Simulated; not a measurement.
# AlP (F-43m) under uniaxial strain along [110], part 3 of 3

Aim: how do the optical modes of AlP (F-43m) shift and split under this strain?

DFT PBE, scalar-relativistic, plane waves, PAW; PAW set soft_1.

So far, mean static dielectric tensor (ions relaxed, fixed cell): step 4 (modes at rest) 10.4.

The database entry behind the starting cell differs from later determinations by our own check (0.1 to 0.3 % short, probably kX units), so it need not match the best structure at ambient conditions.

## 8. Zone-centre modes of the member: uniaxial strain of -4 % along [110]

The zone-centre modes follow for uniaxial strain of -4 % along [110].

File input.yaml:

```yaml
crystal:
  lattice:
    - [-0.056815385, 2.7002507808, 2.8038369159]
    - [2.7002507808, -0.056815385, 2.8038369159]
    - [2.6434353958, 2.6434353958, 0.0]
  atoms:
    - { symbol: Al, position: [0.0030367094, 0.0030367094, -0.0030367094] }
    - { symbol: P, position: [0.7469632906, 0.7469632906, 0.7530367094] }
kpoints:
  mp_grid: { grid: [12, 12, 12] }
hamiltonian:
  xc: pbe
  pseudopotentials: { kind: paw, paw: { folder: soft_1 } }
scf:
  occupations: { method: fixed }
output:
  eigenvalues: true
phonons:
  method: dfpt
```

Started as:

```console
$ dft run input.yaml --threads 4 --pin off --max-ram 10240MiB --backend cpu --events-out ev --progress --plain --runs-dir out
```

Numbers of over 12 decimals in the logs are rounded to 6 here.

What it wrote:

```text
[...]
Crystal: 2 atoms, lattice volume = 40.869 Å³
Basis set: ecut = 420 eV, 809 PW (Γ), exchange–correlation on 54×54×54 points (8 copies of the dense FFT grid, shifted against one another)
Bands: 8, of which v1, the nominal top of the filled ones, is band 4 counted from 1 (3 counted from 0)
Symmetry: 4 space group operations
k-points: 476 of 1728 (irreducible under 2 space group operations, time reversal used)
[...]
SCF converged after 8 iterations
Free energy (F): -1294.418232 eV
[...]
Internal energy: -1294.418232 eV  (E = F + TS)
E sigma→0 (E₀):  -1294.418232 eV
Fermi energy:    5.260654 eV
[...]
--- Band table (eV; the first three rows and the last of 476) ---
[...]
ASR residual: 1.547e-4 → 0.000e0 eV/Å²; symmetrization residual: 9.583e-7 eV/Å²
  ASR residual per site (eV/Å²): 4.36e-5 1.55e-4
  Γ frequencies (cm⁻¹): 0.00 0.00 0.00 430.04 437.25 440.53
[...]
```

It took 13 s on 4 threads of Arm Neoverse V2, shared host; peak memory 0.69 GiB; 47 s of CPU time.

This step gave:

- sum-rule residual before enforcement: 1.55e-4 eV/Å²
- highest optical mode at the zone centre (no LO-TO term): 440.5 cm⁻¹
- lowest optical zone-centre mode: 430.0 cm⁻¹

Without the LO-TO term. Patterns of degenerate modes are one choice out of their space. Modes at Γ, with each element's share of the kinetic energy:

```
mode  frequency (cm⁻¹)  symmetry  Al %  P %
   1               0.0  acoustic    47   53
   2               0.0  acoustic    47   53
   3               0.0  acoustic    47   53
   4             430.0        B2    53   47
   5             437.2        B1    53   47
   6             440.5        A1    53   47
```

Without the LO-TO term the lowest optical mode is real, 430 cm⁻¹, and the highest lies at 440.5 cm⁻¹.

## 9. All members side by side

The members are set side by side, also those not shown above.

Stress is positive in compression; energies are extrapolated to zero smearing, and E0 is that at rest; the edges not held and the atoms are relaxed in each cell. State of the crystal along the series:

```
strain (%)  stress along the axis (GPa)  free strain along [-110] (%)  free strain along [001] (%)  E - E0 (meV/atom)  gap on mesh (eV)
        -4                        5.369                        0.1267                        1.825              13.81             1.258
        -3                        3.949                        0.0909                        1.386              7.647             1.361
        -2                        2.583                       0.05853                       0.9361              3.346             1.457
        -1                        1.268                       0.02801                       0.4729              0.825             1.547
         0                     0.005522                             0                            0                  0             1.632
         1                       -1.214                      -0.01976                       -0.477             0.7917             1.573
         2                       -2.382                      -0.03761                      -0.9692               3.12             1.505
         3                       -3.504                      -0.05167                       -1.472              6.911             1.428
         4                       -4.581                      -0.06246                       -1.987              12.09             1.345
```

Without the LO-TO term; optical modes are counted from below at rest and tracked from member to member by their patterns, and modes that stay within 0.3 cm⁻¹ of each other stand once; labels, where given, are those at rest; the edges not held and the atoms are relaxed in each cell. Optical modes along the series:

```
strain (%)  optical mode 1 T2, moving along [110] (cm⁻¹)  optical mode 2 T2, moving along [001] (cm⁻¹)  optical mode 3 T2, moving along [-110] (cm⁻¹)
        -4                                         437.2                                         440.5                                            430
        -3                                         435.3                                         436.9                                          428.9
        -2                                         432.9                                         433.4                                          427.9
        -1                                         429.9                                         429.9                                          427.2
         0                                         426.5                                         426.5                                          426.5
         1                                         422.5                                         423.1                                          425.8
         2                                         418.1                                         419.8                                          425.4
         3                                         413.3                                         416.6                                            425
         4                                         407.9                                         413.6                                          424.9
```

Value and slope at zero strain of a cubic (a lower polynomial where under five rows exist) through the rows within 2 % of rest. Slopes at rest:

```
                                  mode  frequency (cm⁻¹)  shift per percent of strain (cm⁻¹)  shift per GPa of compressive stress (cm⁻¹)
 optical mode 1 T2, moving along [110]             426.4                               -3.68                                        2.96
 optical mode 2 T2, moving along [001]             426.4                                -3.4                                        2.74
optical mode 3 T2, moving along [-110]             426.5                               -0.67                                        0.54
```

## 10. What came out

| Item | Value |
| --- | --- |
| members | 9 |
| highest optical mode at the zone centre (no LO-TO term), at rest | 426.5 cm⁻¹ |
| Young’s modulus along [110] | 124 GPa |
| optical mode 1 T2, moving along [110], shift per percent | -3.68 cm⁻¹ |
| optical mode 2 T2, moving along [001], shift per percent | -3.40 cm⁻¹ |
| optical mode 3 T2, moving along [-110], shift per percent | -0.67 cm⁻¹ |

The stress changes by 1.24 GPa for each percent, a Young’s modulus of 124 GPa along [110]. For each percent the free edges respond with -0.02 % along [-110] and -0.47 % along [001]. The strain lowers the symmetry: the level at 426.5 cm⁻¹ splits, into 437.2, 440.5 and 430.0 cm⁻¹ at -4 %. The fastest shift in the table of slopes is -3.7 cm⁻¹ for each percent (optical mode 1 T2, moving along [110]), or 3.0 cm⁻¹ for each GPa of compressive stress. For small strain, the measured shift of a line that Raman or infrared light can see, divided by its slope, estimates the stress, if the state of stress is of this kind. For infrared-active modes these slopes hold for the transverse lines; longitudinal ones carry the field and shift otherwise. These are harmonic frequencies at zero temperature: anharmonic shifts, linewidths and thermal expansion are left out. Only the zone centre was solved, so an instability at another wavevector cannot show here.

[Logs are printed without paths, hosts, clocks, repeated set-up lines and the standing remarks that a program may print on its own settings, such as how far it seeks lower states.]

[Hosts, paths, dates, database ids (printed as entryN), source tags and the programs' standing remarks are cut or masked in the printed files.]
